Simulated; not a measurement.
# BaBr2 (Pnma): the host for defect calculations

Aim: the runs on the perfect crystal BaBr2 (Pnma) that a defect calculation needs first.

Main program and level: unnamed code; plane-wave PAW DFT, PBEsol; single point of the host's primitive cell on a dense mesh; PAW set soft_1, in the first sound run; inputs show where later runs differ.

## 1. Set-up

The structure is orthorhombic, space group Pnma (No. 62). Conventional cell: a = 8.151 Å, b = 4.906 Å, c = 9.828 Å, α = 90.00°, β = 90.00°, γ = 90.00°. Nearest to Ba lie 9 Br at 3.18 to 3.71 Å. Nearest to Br lie 5 Ba at 3.34 to 3.71 Å. Br has 4 Ba at 3.18 to 3.26 Å nearest. Farther neighbours and most contacts between anions are not listed.

## 2. Primitive cell on a dense mesh

A dense mesh gives the host's converged energy, against which the supercell's sampling is tested.

dense/input.yaml

```yaml
crystal:
  lattice:
    - [8.1508802014, 0.0, 0.0]
    - [0.0, 4.9058653712, 0.0]
    - [0.0, 0.0, 9.8277446018]
  atoms:
    - { symbol: Ba, position: [0.2474841783, 0.25, 0.8823902652] }
    - { symbol: Ba, position: [0.7525158217, 0.75, 0.1176097348] }
    - { symbol: Ba, position: [0.7474841783, 0.25, 0.6176097348] }
    - { symbol: Ba, position: [0.2525158217, 0.75, 0.3823902652] }
    - { symbol: Br, position: [0.0278774894, 0.25, 0.1691777713] }
    - { symbol: Br, position: [0.9721225106, 0.75, 0.8308222287] }
    - { symbol: Br, position: [0.5278774894, 0.25, 0.3308222287] }
    - { symbol: Br, position: [0.4721225106, 0.75, 0.6691777713] }
    - { symbol: Br, position: [0.3570243336, 0.75, 0.0702294275] }
    - { symbol: Br, position: [0.6429756664, 0.25, 0.9297705725] }
    - { symbol: Br, position: [0.8570243336, 0.75, 0.4297705725] }
    - { symbol: Br, position: [0.1429756664, 0.25, 0.5702294275] }
basis:
  ecutwfc: 420
  xc_grid: 2
hamiltonian:
  xc: pbesol
  pseudopotentials: { kind: paw, paw: { folder: soft_1 }, xc_functional: pbe }
kpoints:
  mp_grid: { grid: [4, 6, 3] }
scf:
  occupations: { method: fermi_dirac, width: 0.01 }
  max_iter: 80
```

Run with:

```sh
> dft run input.yaml --threads 8 --pin off --max-ram 15073MiB --backend cpu --events-out ev --progress --plain --runs-dir out
```

Numbers of over 12 decimals in the logs are rounded to 6 here.

The log of the run:

```text
Engine: dft, aarch64-unknown-linux-gnu
Pseudopotentials: kind: paw
Pseudopotential: Ba, paw, valence charge 10, recommended cutoff 420 eV (normal), soft_1/Ba.paw
Pseudopotential: Br, paw, valence charge 7, recommended cutoff 420 eV (normal), soft_1/Br.paw
Functional definition: PBEsol
  exchange = pbesol_x
  correlation = pbesol_c
Crystal: 12 atoms, lattice volume = 392.983 Å³
Basis set: ecut = 420 eV, 7675 PW (Γ), exchange–correlation on 120×72×144 points (8 copies of the dense FFT grid, shifted against one another)
Bands: 60, of which v1, the nominal top of the filled ones, is band 48 counted from 1 (47 counted from 0)
Symmetry: 8 space group operations
Space group: Pnma (ITA 62), of the structure as read, at distance tolerance 7.3e-5 Å
k-points: 24 of 72
Non-local potential: Ba, projectors of the file, l = 0: 3, l = 1: 2, l = 2: 2, l = 3: 2
Non-local potential: Br, projectors of the file, l = 0: 2, l = 1: 2, l = 2: 2
PAW form: soft (Blöchl's): semilocal exchange-correlation on the pseudo side does not see the compensation charge
PAW frozen core: Ba, regenerated for the run's functional, and the local potential with it (the file was generated under x = pbe(κ = 0.804, μ = 0.219515), c = pbe(β = 0.066725))
PAW frozen core: Br, regenerated for the run's functional, and the local potential with it (the file was generated under x = pbe(κ = 0.804, μ = 0.219515), c = pbe(β = 0.066725))
PAW one-centre angular grid: Ba, 194 points (default); XC on 64 Gauss nodes
PAW one-centre angular grid: Br, 110 points (default); XC on 64 Gauss nodes
Initial density: superposition of atomic densities (chi_scale 0.1, normalization cell, long waves kept (reshape's long-wave potential 0.00 eV rms))
Initial wavefunctions: pseudopotential atomic-orbital guess
Functional: x = pbesol(κ = 0.804, μ = 0.123457), c = pbesol(β = 0.046)
SCF iter   1: F=—  HF=-45374.799677 eV  |F-HF|=—  |Δ(HF+E_count)|=         —  Δρ=3.48e-2  dr2=1.27e1  ethr=3.10e-3  ⟨swp⟩=12.6  Hψ=8023  notcnv=0
preconditioner: auto → Resta (q_TF=auto, 2.157 Å⁻¹)  ε∞=3.6  [insulator: Δε(μ)=2.736 eV  Ē_g=10.929 eV  σ=0.010 eV  W_gap=1.00  n_scr=72 (ndim 8)  ℏωp=17.6 eV  f_vac=0.000  D(μ)=0.00/eV (n_scr^D=0)  ε∞_Penn≈3.6]
SCF iter   2: F=—  HF=-45370.751922 eV  |F-HF|=—  |Δ(HF+E_count)|=    4.05e0  Δρ=1.32e-2  dr2=2.01e0  ethr=3.10e-3  ⟨swp⟩=3.5  Hψ=2832  notcnv=0  defer=147
SCF iter   3: F=—  HF=-45369.950811 eV  |F-HF|=—  |Δ(HF+E_count)|=   8.01e-1  Δρ=4.48e-3  dr2=1.71e-1  ethr=2.09e-3  ⟨swp⟩=3.2  Hψ=2479  notcnv=0  defer=147
SCF iter   4: F=—  HF=-45369.913749 eV  |F-HF|=—  |Δ(HF+E_count)|=   3.71e-2  Δρ=9.67e-4  dr2=4.83e-3  ethr=1.78e-4  ⟨swp⟩=3.8  Hψ=2547  notcnv=0  defer=147
SCF iter   5: F=—  HF=-45369.915948 eV  |F-HF|=—  |Δ(HF+E_count)|=   2.20e-3  Δρ=2.03e-4  dr2=2.46e-4  ethr=5.03e-6  ⟨swp⟩=3.0  Hψ=2526  notcnv=0  defer=75
automatic band count: iteration 5 solves 57 bands in place of 60: the levels show a gap, and the empty bands left out lie too high to hold charge; the band table lists the bands solved (type scf.n_extra_bands for more)
SCF iter   6: F=—  HF=-45369.916297 eV  |F-HF|=—  |Δ(HF+E_count)|=   3.48e-4  Δρ=6.15e-5  dr2=2.03e-5  ethr=2.57e-7  ⟨swp⟩=2.0  Hψ=2487  notcnv=0  defer=75
SCF iter   7: F=—  HF=-45369.916314 eV  |F-HF|=—  |Δ(HF+E_count)|=   1.73e-5  Δρ=1.20e-5  dr2=6.95e-7  ethr=2.12e-8  ⟨swp⟩=2.0  Hψ=2109  notcnv=0  defer=75
SCF iter   8: F=-45369.916315 eV  HF=-45369.916315 eV  |F-HF|=1.77e-8  |Δ(HF+E_count)|=   1.13e-6  Δρ=1.85e-6  dr2=1.79e-8  ethr=4.09e-10  ⟨swp⟩=2.0  Hψ=2616  notcnv=0
SCF 1 converged in 8 iterations: F = -45369.916315 eV  dr2 = 1.79e-8
  greatest PAW one-centre occupation: 0.955 electrons in one spin orbital (limit 2), on the Ba atom at site 3 (counted from 0), in its partial waves of l = 0
SCF converged after 8 iterations
Free energy (F): -45369.916315 eV
Harris-Foulkes:  -45369.916315 eV  (|F-HF|=1.77e-8)
Internal energy: -45369.916315 eV  (E = F + TS)
E sigma→0 (E₀):  -45369.916315 eV
Fermi energy:    6.481307 eV
--- Per-component energies (eV) ---
  E_band       = -305.730680
  E_kinetic    = 1695.553604
  E_local      = -2636.661932  (includes V_loc(G=0)·N_el)
  E_nonlocal   = 792.344545
  E_hartree    = 724.595426
  E_xc         = -2350.874322
  E_vxc        = -1392.042166  (∫ρ·V_xc dr)
  E_paw        = -38592.235246  (= ΣΔE_a)
  E_vpaw       = -214.116683  (= ΣTr[D̂ρ^β])
  E_aug_tail   = -0.000019  (compensation charges beyond the density's cutoff)
  E_ewald      = -5003.982288
  E_core_change = 1.343917  (= ΣΔE_core)
  E_smearing   = -0.000000  (= −TS)
  E_closure    = -0.000000  (closes the sum)
  Σ components = -45369.916315   (vs F -45369.916315, Δ=0.00e0)
```

Run time: 11 s. Hardware: 8 threads of Arm Neoverse N1, shared host; peak memory 1.6 GiB.

## 3. Self-consistent run

This step: plane-wave PAW DFT, PBEsol; single point of the defect-free supercell, a test of its k-points; PAW set soft_1.

System of this step: BaBr2 (Pnma). The cell holds 72 atoms: 24 Ba and 48 Br. Its edges and angles: a = 16.302 Å, b = 14.718 Å, c = 9.828 Å, α = 90.0°, β = 90.0°, γ = 90.0°.

pristine.sampling/input.yaml

```yaml
crystal:
  lattice:
    - [16.3017604028, 0.0, 0.0]
    - [0.0, 14.7175961136, 0.0]
    - [0.0, 0.0, 9.8277446018]
  atoms:
    - { symbol: Ba, position: [0.1237420892, 0.0833333333, 0.8823902652] }
    - { symbol: Ba, position: [0.3762579108, 0.25, 0.1176097348] }
    - { symbol: Ba, position: [0.3737420892, 0.0833333333, 0.6176097348] }
    - { symbol: Ba, position: [0.1262579108, 0.25, 0.3823902652] }
    - { symbol: Br, position: [0.0139387447, 0.0833333333, 0.1691777713] }
    - { symbol: Br, position: [0.4860612553, 0.25, 0.8308222287] }
    - { symbol: Br, position: [0.2639387447, 0.0833333333, 0.3308222287] }
    - { symbol: Br, position: [0.2360612553, 0.25, 0.6691777713] }
    - { symbol: Br, position: [0.1785121668, 0.25, 0.0702294275] }
    - { symbol: Br, position: [0.3214878332, 0.0833333333, 0.9297705725] }
    - { symbol: Br, position: [0.4285121668, 0.25, 0.4297705725] }
    - { symbol: Br, position: [0.0714878332, 0.0833333333, 0.5702294275] }
    - { symbol: Ba, position: [0.1237420892, 0.4166666667, 0.8823902652] }
    - { symbol: Ba, position: [0.3762579108, 0.5833333333, 0.1176097348] }
    - { symbol: Ba, position: [0.3737420892, 0.4166666667, 0.6176097348] }
    - { symbol: Ba, position: [0.1262579108, 0.5833333333, 0.3823902652] }
    - { symbol: Br, position: [0.0139387447, 0.4166666667, 0.1691777713] }
    - { symbol: Br, position: [0.4860612553, 0.5833333333, 0.8308222287] }
    - { symbol: Br, position: [0.2639387447, 0.4166666667, 0.3308222287] }
    - { symbol: Br, position: [0.2360612553, 0.5833333333, 0.6691777713] }
    - { symbol: Br, position: [0.1785121668, 0.5833333333, 0.0702294275] }
    - { symbol: Br, position: [0.3214878332, 0.4166666667, 0.9297705725] }
    - { symbol: Br, position: [0.4285121668, 0.5833333333, 0.4297705725] }
    - { symbol: Br, position: [0.0714878332, 0.4166666667, 0.5702294275] }
    - { symbol: Ba, position: [0.1237420892, 0.75, 0.8823902652] }
    - { symbol: Ba, position: [0.3762579108, 0.9166666667, 0.1176097348] }
    - { symbol: Ba, position: [0.3737420892, 0.75, 0.6176097348] }
    - { symbol: Ba, position: [0.1262579108, 0.9166666667, 0.3823902652] }
    - { symbol: Br, position: [0.0139387447, 0.75, 0.1691777713] }
    - { symbol: Br, position: [0.4860612553, 0.9166666667, 0.8308222287] }
    - { symbol: Br, position: [0.2639387447, 0.75, 0.3308222287] }
    - { symbol: Br, position: [0.2360612553, 0.9166666667, 0.6691777713] }
    - { symbol: Br, position: [0.1785121668, 0.9166666667, 0.0702294275] }
    - { symbol: Br, position: [0.3214878332, 0.75, 0.9297705725] }
    - { symbol: Br, position: [0.4285121668, 0.9166666667, 0.4297705725] }
    - { symbol: Br, position: [0.0714878332, 0.75, 0.5702294275] }
    - { symbol: Ba, position: [0.6237420892, 0.0833333333, 0.8823902652] }
    - { symbol: Ba, position: [0.8762579108, 0.25, 0.1176097348] }
    - { symbol: Ba, position: [0.8737420892, 0.0833333333, 0.6176097348] }
    - { symbol: Ba, position: [0.6262579108, 0.25, 0.3823902652] }
    - { symbol: Br, position: [0.5139387447, 0.0833333333, 0.1691777713] }
    - { symbol: Br, position: [0.9860612553, 0.25, 0.8308222287] }
    - { symbol: Br, position: [0.7639387447, 0.0833333333, 0.3308222287] }
    - { symbol: Br, position: [0.7360612553, 0.25, 0.6691777713] }
    - { symbol: Br, position: [0.6785121668, 0.25, 0.0702294275] }
    - { symbol: Br, position: [0.8214878332, 0.0833333333, 0.9297705725] }
    - { symbol: Br, position: [0.9285121668, 0.25, 0.4297705725] }
    - { symbol: Br, position: [0.5714878332, 0.0833333333, 0.5702294275] }
    - { symbol: Ba, position: [0.6237420892, 0.4166666667, 0.8823902652] }
    - { symbol: Ba, position: [0.8762579108, 0.5833333333, 0.1176097348] }
    - { symbol: Ba, position: [0.8737420892, 0.4166666667, 0.6176097348] }
    - { symbol: Ba, position: [0.6262579108, 0.5833333333, 0.3823902652] }
    - { symbol: Br, position: [0.5139387447, 0.4166666667, 0.1691777713] }
    - { symbol: Br, position: [0.9860612553, 0.5833333333, 0.8308222287] }
    - { symbol: Br, position: [0.7639387447, 0.4166666667, 0.3308222287] }
    - { symbol: Br, position: [0.7360612553, 0.5833333333, 0.6691777713] }
    - { symbol: Br, position: [0.6785121668, 0.5833333333, 0.0702294275] }
    - { symbol: Br, position: [0.8214878332, 0.4166666667, 0.9297705725] }
    - { symbol: Br, position: [0.9285121668, 0.5833333333, 0.4297705725] }
    - { symbol: Br, position: [0.5714878332, 0.4166666667, 0.5702294275] }
    - { symbol: Ba, position: [0.6237420892, 0.75, 0.8823902652] }
    - { symbol: Ba, position: [0.8762579108, 0.9166666667, 0.1176097348] }
    - { symbol: Ba, position: [0.8737420892, 0.75, 0.6176097348] }
    - { symbol: Ba, position: [0.6262579108, 0.9166666667, 0.3823902652] }
    - { symbol: Br, position: [0.5139387447, 0.75, 0.1691777713] }
    - { symbol: Br, position: [0.9860612553, 0.9166666667, 0.8308222287] }
    - { symbol: Br, position: [0.7639387447, 0.75, 0.3308222287] }
    - { symbol: Br, position: [0.7360612553, 0.9166666667, 0.6691777713] }
    - { symbol: Br, position: [0.6785121668, 0.9166666667, 0.0702294275] }
    - { symbol: Br, position: [0.8214878332, 0.75, 0.9297705725] }
    - { symbol: Br, position: [0.9285121668, 0.9166666667, 0.4297705725] }
    - { symbol: Br, position: [0.5714878332, 0.75, 0.5702294275] }
basis:
  ecutwfc: 420
  xc_grid: 2
hamiltonian:
  xc: pbesol
  pseudopotentials: { kind: paw, paw: { folder: soft_1 }, xc_functional: pbe }
kpoints:
  mp_grid: { grid: [1, 1, 1], shift: [0.25, 0.25, 0.25] }
scf:
  occupations: { method: fermi_dirac, width: 0.01 }
  max_iter: 80
```

The log of the run:

```text
[...]
Crystal: 72 atoms, lattice volume = 2357.899 Å³
Basis set: ecut = 420 eV, 46151 PW (Γ), exchange–correlation on 240×200×144 points (8 copies of the dense FFT grid, shifted against one another)
Bands: 360, of which v1, the nominal top of the filled ones, is band 288 counted from 1 (287 counted from 0)
Symmetry: 12 space group operations
k-points: 1
[...]
SCF iter   1: F=—  HF=-272248.821092 eV  |F-HF|=—  |Δ(HF+E_count)|=         —  Δρ=3.48e-2  dr2=7.64e1  ethr=3.10e-3  ⟨swp⟩=11.0  Hψ=2099  notcnv=0  defer=5
[...]
SCF iter   8: F=-272219.499147 eV  HF=-272219.499147 eV  |F-HF|=1.26e-7  |Δ(HF+E_count)|=   6.98e-6  Δρ=1.89e-6  dr2=1.12e-7  ethr=1.74e-10  ⟨swp⟩=2.0  Hψ=625  notcnv=0
SCF 1 converged in 8 iterations: F = -272219.499147 eV  dr2 = 1.12e-7
[...]
SCF converged after 8 iterations
Free energy (F): -272219.499147 eV
[...]
Internal energy: -272219.499147 eV  (E = F + TS)
E sigma→0 (E₀):  -272219.499147 eV
Fermi energy:    6.589103 eV
[...]
```

Wall time 21 s (8 threads); peak memory 4.5 GiB; 2.3 min of CPU time.

Numbers from this step:

```
energy over dense mesh : -1.74e-5 eV/atom
```

(Part 1 of 3 ends here.)

[Logs are printed without paths, hosts, clocks, repeated set-up lines and the standing remarks that a program may print on its own settings, such as how far it seeks lower states.]

[Hosts, paths, dates, database ids (printed as entryN), source tags and the programs' standing remarks are cut or masked in the printed files.]

[Runs of the host that timed out are not shown.]

[For some hosts the program warned that the k-mesh of the response run may be too coarse for force constants and the static dielectric constant; such warnings are not always shown.]
